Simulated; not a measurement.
**MgS under biaxial strain, [111] free**

How do the gap, the valleys and the masses of MgS change in a film strained to its substrate, grown along [111]? The cell was relaxed beforehand at this level; its volume lies 0.1 % under that of the starting entry.

Calculated with an electronic-structure code; DFT r2SCAN, scalar-relativistic, plane waves, PAW; PAW set soft_1.

Most raw output is cut from this account.

## Step 1: Starting point

The structure is cubic, space group F-43m (No. 216). Conventional cell: a = 5.665 Å, b = 5.665 Å, c = 5.665 Å, α = 90.00°, β = 90.00°, γ = 90.00°. Nearest to Mg lie 4 S at 2.45 Å. S has 4 Mg at 2.45 Å nearest. Farther neighbours and most contacts between anions are not listed.

## Step 2: Tight relaxation

The runs that follow take small differences, which need a base closer to rest than an ordinary relaxation gives.

File input.yaml:

```yaml
crystal:
  lattice:
    - [0.0, 2.8323164918, 2.8323164918]
    - [2.8323164918, 0.0, 2.8323164918]
    - [2.8323164918, 2.8323164918, 0.0]
  atoms:
    - { symbol: Mg, position: [0.0, 0.0, 0.0] }
    - { symbol: S, position: [0.25, 0.25, 0.25] }
kpoints:
  mp_grid: { grid: [6, 6, 6] }
hamiltonian:
  xc: r2scan
  pseudopotentials: { kind: paw, paw: { folder: soft_1 } }
scf:
  occupations: { method: fixed }
output:
  forces: true
  stress: true
  eigenvalues: true
relax:
  adjacent_minimum: "off"
  f_tol: 0.001
  max_steps: 60
  cell: { stress_tol: 0.01 }
```

Run with:

```
> dft run input.yaml --threads 4 --pin off --max-ram 9216MiB --backend cpu --events-out ev --progress --plain --runs-dir out
```

The job ended after 1.8 s (4 threads of Intel Xeon Platinum 8559C (Emerald Rapids), shared host; peak memory 0.46 GiB; 5.6 s of CPU time).

Little changed from the start: no atom moved by 0.005 Å and no cell edge by 0.1 %.

This step gave:

| Item | Value |
| --- | --- |
| free energy | -2835.5069 eV |
| pressure | -0.005755 GPa |
| energy per atom | -1417.7534 eV |
| volume per atom | 22.72 Å³/atom |
| VBM k | 0, 0, 0 |
| CBM k | 0, 0, 0 |
| gap on the ground-state mesh | 4.140 eV |
| direct gap on the ground-state mesh | 4.140 eV |

## Step 3: Cell, strain +0 %

A single point: the atoms stay put, and the electrons are solved self-consistently.

The unstrained member of the series.

input.yaml, the sections that differ from step 2:

```yaml
crystal:
  lattice:
    - [0.0, 2.8320888949, 2.8320888949]
    - [2.8320888949, 0.0, 2.8320888949]
    - [2.8320888949, 2.8320888949, 0.0]
  atoms:
    - { symbol: Mg, position: [0.0, 0.0, 0.0] }
    - { symbol: S, position: [0.25, 0.25, 0.25] }
scf:
  occupations: { method: gaussian, width: 0.02 }
# kpoints, hamiltonian, output: as in step 2
# relax: removed
```

It took 0.59 s on 4 threads; peak memory 0.46 GiB.

The pressure is -0.01 GPa.

The run ends at a pressure of -0.01 GPa.

## Step 4: Band edges, strain +0 %

The curvature is taken from levels at small steps around each extremum, in 13 directions and at two step lengths.

input.yaml, the sections that differ from step 3:

```yaml
scf:
  occupations: { method: gaussian, width: 0.01 }
  n_extra_bands: 8
output:
  eigenvalues: true
  eigenstates:
    kpoints:
      - [0.0, 0.0, 0.0]
      - [0.0, 0.003605928, 0.003605928]
      - [0.003605928, 0.0, 0.003605928]
      - [0.003605928, 0.003605928, 0.0]
      - [0.002549776, 0.002549776, 0.005099552]
      - [-0.002549776, 0.002549776, 0.0]
      - [0.002549776, 0.005099552, 0.002549776]
      - [-0.002549776, 0.0, 0.002549776]
      [... 151 more points cut here ...]
checkpoint:
  read: start.run
  write: ck
  compress: false
  write_wavefunctions: false
  write_every: 100000
# crystal, kpoints, hamiltonian: as in step 3
```

Run time: 1.9 s. Hardware: 4 threads; peak memory 0.46 GiB.

Principal masses from central differences at 0.008 and 0.03 1/Å; none where several bands meet, where no mass tensor could be fitted or where the gap at the point is too small for a parabola. Band extrema:

```csv
band,point,k1,k2,k3,valleys in the zone,degeneracy,E - E_VBM (eV),direct gap there (eV),m1 (m_e),m2 (m_e),m3 (m_e),DOS mass of one valley (m_e),conductivity mass (m_e),non-parabolicity (1/eV)
conduction,Γ,0,0,0,1,1,4.14,4.14,0.274,0.274,0.274,0.274,0.274,-
conduction,X,0,-0.5,-0.5,3,1,4.318,5.362,0.386,0.386,0.584,0.443,0.435,-
valence,Γ,0,0,0,1,3,0,4.14,-,-,-,-,-,-
```

The gap is 4.140 eV. Spin–orbit coupling, left out, would remix the top valence bands.

## Step 5: Cell, strain -0.5 %

The strain in the plane is imposed. The free axis is adjusted in a few runs until its stress vanishes, with the ions relaxed where symmetry leaves them free; the last run is shown.

The cell differs from the one that the last finished run ended in (α 60.0 → 59.6°, β 60.0 → 59.6°, γ 60.0 → 59.6°; other edges change by under 0.2 %).

input.yaml, the sections that differ from step 4:

```yaml
crystal:
  lattice:
    - [0.0163704951, 2.8342989455, 2.8342989455]
    - [2.8342989455, 0.0163704951, 2.8342989455]
    - [2.8342989455, 2.8342989455, 0.0163704951]
  atoms:
    - { symbol: Mg, position: [0.0, 0.0, 0.0] }
    - { symbol: S, position: [0.25, 0.25, 0.25] }
scf:
  occupations: { method: gaussian, width: 0.02 }
output:
  forces: true
  stress: true
  eigenvalues: true
relax:
  adjacent_minimum: "off"
  f_tol: 0.001
  max_steps: 60
# kpoints, hamiltonian: as in step 4
# checkpoint: removed
```

The job ended after 3.2 s (4 threads; peak memory 0.49 GiB; 11 s of CPU time).

Relaxation path:

```csv
step,energy less that of the first step (eV),largest force component (eV/Å)
1,0.0000,0.0353
2,-0.0002,0.0180
3,-0.0003,0.0003
4,-0.0003,0.0003
```

The run keeps the 6 symmetry operations that it works with, so distortions that break them were not tested.

The relaxed structure:

```xyz
2
Lattice="0.0164 2.8343 2.8343 2.8343 0.0164 2.8343 2.8343 2.8343 0.0164" Properties=species:S:1:pos:R:3 pbc="T T T"
Mg    0.0031    0.0031    0.0031
S     1.4182    1.4182    1.4182
```

With a free strain of +0.37 %, built into this cell, the stress on the free axis is gone.

## Step 6: Band edges, strain -0.5 %

File input.yaml:

```yaml
crystal:
  lattice:
    - [0.0163704951, 2.8342989455, 2.8342989455]
    - [2.8342989455, 0.0163704951, 2.8342989455]
    - [2.8342989455, 2.8342989455, 0.0163704951]
  atoms:
    - { symbol: Mg, position: [0.000538107, 0.000538107, 0.000538107] }
    - { symbol: S, position: [0.249461893, 0.249461893, 0.249461893] }
kpoints:
  mp_grid: { grid: [6, 6, 6] }
hamiltonian:
  xc: r2scan
  pseudopotentials: { kind: paw, paw: { folder: soft_1 } }
scf:
  occupations: { method: gaussian, width: 0.01 }
  n_extra_bands: 8
output:
  eigenvalues: true
  eigenstates:
    kpoints:
      - [0.0, 0.0, 0.0]
      - [2.0844e-05, 0.003608741, 0.003608741]
      - [0.003608741, 2.0844e-05, 0.003608741]
      - [0.003608741, 0.003608741, 2.0844e-05]
      - [0.002566504, 0.002566504, 0.005103531]
      - [-0.002537027, 0.002537027, 0.0]
      - [0.002566504, 0.005103531, 0.002566504]
      - [-0.002537027, 0.0, 0.002537027]
      [... 204 more points cut here ...]
checkpoint:
  read: start.run
  write: ck
  compress: false
  write_wavefunctions: false
  write_every: 100000
```

Wall time 2.6 s (4 threads); peak memory 0.48 GiB; 9.6 s of CPU time.

Principal masses from central differences at 0.008 and 0.03 1/Å; none where several bands meet, where no mass tensor could be fitted or where the gap at the point is too small for a parabola; further search points (duplicates, points on the flank of a listed extremum, points without a mass tensor) are left out. Band extrema:

```
      band  point  k1   k2   k3  valleys in the zone  degeneracy  E - E_VBM (eV)  direct gap there (eV)  m1 (m_e)  m2 (m_e)  m3 (m_e)  DOS mass of one valley (m_e)  conductivity mass (m_e)  non-parabolicity (1/eV)
conduction      Γ   0    0    0                    1           1           4.155                  4.155      0.27     0.277     0.277                         0.275                    0.275                        -
conduction      X   0  0.5  0.5                    3           1           4.295                  5.339     0.377     0.394     0.583                         0.443                    0.435                        -
   valence      Γ   0    0    0                    1           2               0                  4.155         -         -         -                             -                        -                        -
```

The gap is 4.155 eV, +15 meV against the first member of the series.

## Step 7: Cell, strain +0.5 %

The cell differs from the one that the last finished run ended in (α 59.6 → 60.4°, β 59.6 → 60.4°, γ 59.6 → 60.4°; other edges change by under 0.2 %).

input.yaml, the sections that differ from step 6:

```yaml
crystal:
  lattice:
    - [-0.0163704951, 2.8298788443, 2.8298788443]
    - [2.8298788443, -0.0163704951, 2.8298788443]
    - [2.8298788443, 2.8298788443, -0.0163704951]
  atoms:
    - { symbol: Mg, position: [0.0, 0.0, 0.0] }
    - { symbol: S, position: [0.25, 0.25, 0.25] }
scf:
  occupations: { method: gaussian, width: 0.02 }
output:
  forces: true
  stress: true
  eigenvalues: true
relax:
  adjacent_minimum: "off"
  f_tol: 0.001
  max_steps: 60
# kpoints, hamiltonian: as in step 6
# checkpoint: removed
```

Run time: 3.1 s. Hardware: 4 threads; peak memory 0.51 GiB.

Step by step:

| step | energy less that of the first step (eV) | largest force component (eV/Å) |
| --- | --- | --- |
| 1 | 0.0000 | 0.0350 |
| 2 | -0.0002 | 0.0176 |
| 3 | -0.0003 | 0.0003 |
| 4 | -0.0003 | 0.0003 |

The run keeps the 6 symmetry operations that it works with, so distortions that break them were not tested.

Final coordinates:

```xyz
2
Lattice="-0.0164 2.8299 2.8299 2.8299 -0.0164 2.8299 2.8299 2.8299 -0.0164" Properties=species:S:1:pos:R:3 pbc="T T T"
Mg   -0.0030   -0.0030   -0.0030
S     1.4139    1.4139    1.4139
```

With a free strain of -0.37 %, built into this cell, the stress on the free axis is gone.

## Step 8: Band edges, strain +0.5 %

File input.yaml:

```yaml
crystal:
  lattice:
    - [-0.0163704951, 2.8298788443, 2.8298788443]
    - [2.8298788443, -0.0163704951, 2.8298788443]
    - [2.8298788443, 2.8298788443, -0.0163704951]
  atoms:
    - { symbol: Mg, position: [-0.0005342511, -0.0005342511, -0.0005342511] }
    - { symbol: S, position: [0.2505342511, 0.2505342511, 0.2505342511] }
kpoints:
  mp_grid: { grid: [6, 6, 6] }
hamiltonian:
  xc: r2scan
  pseudopotentials: { kind: paw, paw: { folder: soft_1 } }
scf:
  occupations: { method: gaussian, width: 0.01 }
  n_extra_bands: 8
output:
  eigenvalues: true
  eigenstates:
    kpoints:
      - [0.0, 0.0, 0.0]
      - [-2.0844e-05, 0.003603114, 0.003603114]
      - [0.003603114, -2.0844e-05, 0.003603114]
      - [0.003603114, 0.003603114, -2.0844e-05]
      - [0.002533047, 0.002533047, 0.005095572]
      - [-0.002562525, 0.002562525, 0.0]
      - [0.002533047, 0.005095572, 0.002533047]
      - [-0.002562525, 0.0, 0.002562525]
      [... 151 more points cut here ...]
checkpoint:
  read: start.run
  write: ck
  compress: false
  write_wavefunctions: false
  write_every: 100000
```

Elapsed: 2 s, on 4 threads; peak memory 0.47 GiB; 7.2 s of CPU time.

Principal masses from central differences at 0.008 and 0.03 1/Å; none where several bands meet, where no mass tensor could be fitted or where the gap at the point is too small for a parabola. Band extrema:

```
      band  point  k1   k2   k3  valleys in the zone  degeneracy  E - E_VBM (eV)  direct gap there (eV)  m1 (m_e)  m2 (m_e)  m3 (m_e)  DOS mass of one valley (m_e)  conductivity mass (m_e)  non-parabolicity (1/eV)
conduction      Γ   0    0    0                    1           1           4.072                  4.072     0.271     0.271     0.277                         0.273                    0.273                        -
conduction      X   0  0.5  0.5                    3           1           4.287                  5.333     0.379     0.396     0.587                         0.445                    0.437                        -
   valence      Γ   0    0    0                    1           1               0                  4.072      0.28      4.27      4.27                          1.72                    0.741                        -
```

The gap is 4.072 eV, -69 meV against the first member of the series.

## Step 9: Cell, strain -1 %

The cell differs from the one that the last finished run ended in (a 4.002 → 4.012 Å, b 4.002 → 4.012 Å, c 4.002 → 4.012 Å, α 60.4 → 59.2°, β 60.4 → 59.2°, γ 60.4 → 59.2°).

input.yaml, the sections that differ from step 8:

```yaml
crystal:
  lattice:
    - [0.0327409901, 2.8365089961, 2.8365089961]
    - [2.8365089961, 0.0327409901, 2.8365089961]
    - [2.8365089961, 2.8365089961, 0.0327409901]
  atoms:
    - { symbol: Mg, position: [0.0, 0.0, 0.0] }
    - { symbol: S, position: [0.25, 0.25, 0.25] }
scf:
  occupations: { method: gaussian, width: 0.02 }
output:
  forces: true
  stress: true
  eigenvalues: true
relax:
  adjacent_minimum: "off"
  f_tol: 0.001
  max_steps: 60
# kpoints, hamiltonian: as in step 8
# checkpoint: removed
```

The job ended after 3.2 s (4 threads; peak memory 0.51 GiB).

Step by step:

| step | energy less that of the first step (eV) | largest force component (eV/Å) |
| --- | --- | --- |
| 1 | 0.0000 | 0.0710 |
| 2 | -0.0010 | 0.0364 |
| 3 | -0.0013 | 0.0008 |
| 4 | -0.0013 | 0.0009 |

Forces are held to the 6 operations that the run works with; a distortion that breaks them can't arise in this run.

The atoms that moved most (Å):

| atom | dx | dy | dz | length |
| --- | --- | --- | --- | --- |
| Mg1 | 0.006 | 0.006 | 0.006 | 0.011 |
| S2 | -0.006 | -0.006 | -0.006 | 0.011 |

Final coordinates:

```cif
data_structure
_symmetry_space_group_name_H-M 'P 1'
_symmetry_Int_Tables_number 1
_cell_length_a 4.0116
_cell_length_b 4.0116
_cell_length_c 4.0116
_cell_angle_alpha 59.236
_cell_angle_beta 59.236
_cell_angle_gamma 59.236
_cell_volume 44.85
loop_
_atom_site_label
_atom_site_type_symbol
_atom_site_fract_x
_atom_site_fract_y
_atom_site_fract_z
_atom_site_occupancy
Mg1 Mg 0.00108 0.00108 0.00108 1
S2 S 0.24892 0.24892 0.24892 1
```

With a free strain of +0.73 %, built into this cell, the stress on the free axis is gone.

## Step 10: Band edges, strain -1 %

File input.yaml:

```yaml
crystal:
  lattice:
    - [0.0327409901, 2.8365089961, 2.8365089961]
    - [2.8365089961, 0.0327409901, 2.8365089961]
    - [2.8365089961, 2.8365089961, 0.0327409901]
  atoms:
    - { symbol: Mg, position: [0.0010760893, 0.0010760893, 0.0010760893] }
    - { symbol: S, position: [0.2489239107, 0.2489239107, 0.2489239107] }
kpoints:
  mp_grid: { grid: [6, 6, 6] }
hamiltonian:
  xc: r2scan
  pseudopotentials: { kind: paw, paw: { folder: soft_1 } }
scf:
  occupations: { method: gaussian, width: 0.01 }
  n_extra_bands: 8
output:
  eigenvalues: true
  eigenstates:
    kpoints:
      - [0.0, 0.0, 0.0]
      - [4.1687e-05, 0.003611555, 0.003611555]
      - [0.003611555, 4.1687e-05, 0.003611555]
      - [0.003611555, 0.003611555, 4.1687e-05]
      - [0.002583233, 0.002583233, 0.005107511]
      - [-0.002524278, 0.002524278, 0.0]
      - [0.002583233, 0.005107511, 0.002583233]
      - [-0.002524278, 0.0, 0.002524278]
      [... 204 more points cut here ...]
checkpoint:
  read: start.run
  write: ck
  compress: false
  write_wavefunctions: false
  write_every: 100000
```

Run time: 2.6 s. Hardware: 4 threads; peak memory 0.48 GiB.

Principal masses from central differences at 0.008 and 0.03 1/Å; none where several bands meet, where no mass tensor could be fitted or where the gap at the point is too small for a parabola; further search points (duplicates, points on the flank of a listed extremum, points without a mass tensor) are left out. Band extrema:

```
      band  point  k1   k2   k3  valleys in the zone  degeneracy  E - E_VBM (eV)  direct gap there (eV)  m1 (m_e)  m2 (m_e)  m3 (m_e)  DOS mass of one valley (m_e)  conductivity mass (m_e)  non-parabolicity (1/eV)
conduction      Γ   0    0    0                    1           1           4.166                  4.166     0.265      0.28      0.28                         0.275                    0.275                        -
conduction      X   0  0.5  0.5                    3           1           4.268                  5.313     0.367     0.401      0.58                          0.44                    0.432                        -
   valence      Γ   0    0    0                    1           2               0                  4.166         -         -         -                             -                        -                        -
```

The gap is 4.166 eV, +26 meV against the first member of the series.

## Step 11: Cell, strain +1 %

The cell differs from the one that the last finished run ended in (a 4.012 → 3.999 Å, b 4.012 → 3.999 Å, c 4.012 → 3.999 Å, α 59.2 → 60.8°, β 59.2 → 60.8°, γ 59.2 → 60.8°).

input.yaml, the sections that differ from step 10:

```yaml
crystal:
  lattice:
    - [-0.0327409901, 2.8276687937, 2.8276687937]
    - [2.8276687937, -0.0327409901, 2.8276687937]
    - [2.8276687937, 2.8276687937, -0.0327409901]
  atoms:
    - { symbol: Mg, position: [0.0, 0.0, 0.0] }
    - { symbol: S, position: [0.25, 0.25, 0.25] }
scf:
  occupations: { method: gaussian, width: 0.02 }
output:
  forces: true
  stress: true
  eigenvalues: true
relax:
  adjacent_minimum: "off"
  f_tol: 0.001
  max_steps: 60
# kpoints, hamiltonian: as in step 10
# checkpoint: removed
```

It took 3.9 s on 4 threads; peak memory 0.51 GiB.

With a free strain of -0.73 %, built into this cell, the stress on the free axis is gone.

## Step 12: Band edges, strain +1 %

File input.yaml:

```yaml
crystal:
  lattice:
    - [-0.0327409901, 2.8276687937, 2.8276687937]
    - [2.8276687937, -0.0327409901, 2.8276687937]
    - [2.8276687937, 2.8276687937, -0.0327409901]
  atoms:
    - { symbol: Mg, position: [-0.0010744712, -0.0010744712, -0.0010744712] }
    - { symbol: S, position: [0.2510744712, 0.2510744712, 0.2510744712] }
kpoints:
  mp_grid: { grid: [6, 6, 6] }
hamiltonian:
  xc: r2scan
  pseudopotentials: { kind: paw, paw: { folder: soft_1 } }
scf:
  occupations: { method: gaussian, width: 0.01 }
  n_extra_bands: 8
output:
  eigenvalues: true
  eigenstates:
    kpoints:
      - [0.0, 0.0, 0.0]
      - [-4.1687e-05, 0.0036003, 0.0036003]
      - [0.0036003, -4.1687e-05, 0.0036003]
      - [0.0036003, 0.0036003, -4.1687e-05]
      - [0.002516319, 0.002516319, 0.005091593]
      - [-0.002575274, 0.002575274, 0.0]
      - [0.002516319, 0.005091593, 0.002516319]
      - [-0.002575274, 0.0, 0.002575274]
      [... 151 more points cut here ...]
checkpoint:
  read: start.run
  write: ck
  compress: false
  write_wavefunctions: false
  write_every: 100000
```

Run time: 2.4 s. Hardware: 4 threads; peak memory 0.47 GiB.

Principal masses from central differences at 0.008 and 0.03 1/Å; none where several bands meet, where no mass tensor could be fitted or where the gap at the point is too small for a parabola. Band extrema:

```
      band  point  k1   k2   k3  valleys in the zone  degeneracy  E - E_VBM (eV)  direct gap there (eV)  m1 (m_e)  m2 (m_e)  m3 (m_e)  DOS mass of one valley (m_e)  conductivity mass (m_e)  non-parabolicity (1/eV)
conduction      Γ   0    0    0                    1           1           4.002                  4.002     0.269     0.269     0.281                         0.273                    0.273                        -
conduction      X   0  0.5  0.5                    3           1           4.256                  5.302     0.371     0.406     0.589                         0.446                    0.438                        -
   valence      Γ   0    0    0                    1           1               0                  4.002      0.28      3.67      3.67                          1.56                    0.729                        -
```

The gap is 4.002 eV, -138 meV against the first member of the series.

(Continued in part 2 of 2.)

[Launcher and loader lines and one remark on files are left out of these logs.]

[Logs are printed without paths, hosts, clocks, repeated set-up lines and the standing remarks that a program may print on its own settings, such as how far it seeks lower states.]

[Hosts, paths, dates, database ids (printed as entryN), source tags and the programs' standing remarks are cut or masked in the printed files.]
